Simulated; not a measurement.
# Magnetic state of GdGa3Cu from several starts, part 2 of 2

Aim: find out whether GdGa3Cu carries moments, and which collinear order costs least.

Plane-wave spin-polarised DFT; first run at PBEsol with U = 6 eV on Gd f; each input names its own settings.

So far. Step 2 (Start 1: ferro +): The run ends ferromagnetic, with moments up to 7.10 μB.

**4. Run 3 (antiferro q=(1/2,1/2,1/2) +−)**

Level of this step: PBEsol with U = 6 eV on Gd f; plane-wave spin-polarised DFT, collinear, default PAW files, self-consistent single point.

A self-consistent run from these starting moments shows which magnetic state they lead to.

This order needs a doubled cell of 10 atoms.

File input.yaml:

```yaml
crystal:
  lattice:
    - [-4.119, 4.119, 10.5327]
    - [0.0, 0.0, 10.5327]
    - [0.0, 4.119, 0.0]
  atoms:
    - { symbol: Gd, position: [0.0, 0.116088, 0.0], spin: 7.0 }
    - { symbol: Gd, position: [0.5, 0.116088, 0.0], spin: -7.0 }
    - { symbol: Ga, position: [0.0, 0.36627, 0.5] }
    - { symbol: Ga, position: [0.5, 0.36627, 0.5] }
    - { symbol: Ga, position: [0.5, 0.86627, 0.5] }
    - { symbol: Ga, position: [0.0, 0.86627, 0.5] }
    - { symbol: Ga, position: [0.0, 0.7359, 0.0] }
    - { symbol: Ga, position: [0.5, 0.7359, 0.0] }
    - { symbol: Cu, position: [0.0, 0.5141, 0.0] }
    - { symbol: Cu, position: [0.5, 0.5141, 0.0] }
magnetization:
  spin_polarized: true
kpoints:
  mp_grid: { grid: [8, 16, 16] }
hamiltonian:
  xc: pbesol
  hubbard:
    sites: [{ species: Gd, l: f, u_eff: 6.0 }]
    projectors: ortho-atomic
scf:
  occupations: { method: fermi_dirac, width: 0.1 }
  lower_state_search: "off"
checkpoint:
  write: ground.run
  compress: false
  write_wavefunctions: false
  write_every: 100000
```

On the command line:

```sh
> dft run input.yaml --threads 4 --pin off --max-ram 8192MiB --backend cpu --events-out ev --progress --plain --runs-dir out
```

Numbers of over 12 decimals in the logs are rounded to 6 here.

Output:

```text
[...]
Crystal: 10 atoms, lattice volume = 178.699 Å³
Basis set: ecut = 420 eV, 3475 PW (Γ), FFT grids on a1−a2−a3, a2, a3
Bands: 100, of which v1, the nominal top of the filled ones, is band 76 counted from 1 (75 counted from 0)
Symmetry: 8 space group operations
[...]
k-points: 205 of 2048 (time reversal used)
[...]
Free energy (F): -54097.071568 eV
[...]
Internal energy: -54096.966675 eV  (E = F + TS)
E sigma→0 (E₀):  -54097.019121 eV
Entropy (-TS):   -0.104892 eV (-10.489 meV/atom)
Fermi energy:    13.146579 eV
[...]
Occupation matrices written to <dir>
[key lines of the parts left out:]
SCF converged after 17 iterations
Magnetization: 0.0000 μB (76.0000 up, 76.0000 down)
```

Wall time 6.9 min (4 threads of Arm Neoverse N1, shared host); peak memory 4.8 GiB; 28 min of CPU time.

Site moment by atom:

```csv
atom,site moment (μB)
Gd1,7.12
Gd2,-7.12
Ga3,0.00
Ga4,0.00
Ga5,0.00
Ga6,0.00
Ga7,0.00
Ga8,0.00
Cu9,0.00
Cu10,0.00
```

The run ends antiferromagnetic, with moments up to 7.12 μB, 0.634 meV an atom below the first run in free energy.

**5. Order 4, typed as antiferro q=(0,1/2,0) +−**

This order needs a doubled cell of 10 atoms.

This run holds the same structure in another cell (a 12.036 → 6.018 Å, b 10.533 → 12.036 Å, c 4.119 → 6.018 Å, α 90.0 → 140.0°, β 70.0 → 140.0°, γ 28.9 → 57.9°).

input.yaml, the sections that differ from step 4:

```yaml
crystal:
  lattice:
    - [-2.0595, 2.0595, 5.26635]
    - [4.119, -4.119, 10.5327]
    - [2.0595, 2.0595, -5.26635]
  atoms:
    - { symbol: Gd, position: [0.116088, 0.058044, 0.0], spin: 7.0 }
    - { symbol: Gd, position: [0.116088, 0.558044, 0.0], spin: -7.0 }
    - { symbol: Ga, position: [0.86627, 0.183135, 0.5] }
    - { symbol: Ga, position: [0.86627, 0.683135, 0.5] }
    - { symbol: Ga, position: [0.36627, 0.433135, 0.5] }
    - { symbol: Ga, position: [0.36627, 0.933135, 0.5] }
    - { symbol: Ga, position: [0.7359, 0.36795, 0.0] }
    - { symbol: Ga, position: [0.7359, 0.86795, 0.0] }
    - { symbol: Cu, position: [0.5141, 0.25705, 0.0] }
    - { symbol: Cu, position: [0.5141, 0.75705, 0.0] }
kpoints:
  mp_grid: { grid: [16, 8, 16] }
# magnetization, hamiltonian, scf, checkpoint: as in step 4
```

Output:

```text
basis.fft_grid_basis auto: the FFT boxes are laid along the combinations [[1, 0, 1], [0, 1, 2], [0, 0, 1]] of the cell's own vectors, 4.119, 8.238 and 6.018 Å long. The dense box has 30×60×45 points. Along the cell's own vectors, as sized, it would have 45×81×45, 2.02 times as many. basis.fft_grid_basis: typed keeps the cell's own vectors: state it where this run's energies or levels are differenced outside the engine with another run's, or held beside a run that keeps those vectors.
Engine: dft, aarch64-unknown-linux-gnu
Pseudopotentials: kind: paw
[...]
with nothing else changed it takes a maximum of at least 9.46 GiB, with nothing to spare, and 10.40 GiB leaves up to a tenth: --max-ram 10.40GiB where that set the maximum, else more of the term that did, and with no share typed, where 10.40 GiB is over 0.88 of the host's memory or its container's limit, a share of 0.88 or more that holds the maximum too (--max-ram-frac F), where one does; The budget is ten elevenths [...]
```

It took 24 s on 4 threads; peak memory 3.6 GiB.

The run ended with an error.

The program's message: “Error: memory limit exceeded: the `cold-start seed` phase needs 9.45 GiB against the run's memory maximum of 8.00 GiB; largest carriers: wavefunctions 5.77 GiB, hubbard atomic tables 3.11 GiB, unmodel …”

The program's reason: memory limit exceeded: the `cold-start seed` phase needs 9.45 GiB against the run's memory maximum of 8.00 GiB.

**6. The states side by side**

Lowest of the starts tried; no proof of the ground state. Ranking, by row:

```csv
typed order,final state,order kept,energy over the lowest (meV an atom),energy (meV a magnetic atom),largest moment (μB),net moment (μB a cell),atoms
"antiferro q=(1/2,1/2,1/2) +-",antiferromagnetic,yes,0,0,7.116,0,10
ferro +,ferromagnetic,yes,0.634,3.168,7.105,7.168,5
```

**7. What came out**

```yaml
lowest_state_found: antiferromagnetic (typed antiferro q=(1/2,1/2,1/2) +−)
largest_site_moment_in_that_state: 7.12 μB
net_moment_a_cell_in_that_state: 0 μB
next_state: ferromagnetic, 3.17 meV a magnetic atom higher
```

What this shows: Of the runs that finished, the antiferromagnetic state from the start «antiferro q=(1/2,1/2,1/2) +−» lies lowest, with moments up to 7.12 μB, 3.2 meV a magnetic atom below the next, a ferromagnetic state. The moments on Gd change by no more than 1 % between the orders, so they keep their size. Not in the ranking, since the run did not finish: «antiferro q=(0,0,1/2) +−» and «antiferro q=(0,1/2,0) +−». These are free energies at a smearing of 0.1 eV.

**Limits.** Only free energies at a smearing of 0.1 eV are compared; with states at the Fermi level the differences shift at zero width. Only the starts of this study were tried; further patterns, canted and longer-period orders are not in the ranking. The cell is a database entry; whether it is the phase that this substance takes at low temperature was not checked, so the results belong to this structure alone. The program's own search for lower states was off in the run that this rests on. The 4f shell is half filled, so it carries no orbital moment to first order.

[Logs and program files are shortened in this print: banners, set-up blocks, solver, clock and traceback lines can be left out without a mark of their own.]

[Logs are printed without paths, hosts, clocks, repeated set-up lines and the standing remarks that a program may print on its own settings, such as how far it seeks lower states.]

[Hosts, paths, dates, database ids (printed as entryN), source tags and the programs' standing remarks are cut or masked in the printed files.]

[Where a cell is said to come from a database of computed structures, the database is the Materials Project.]
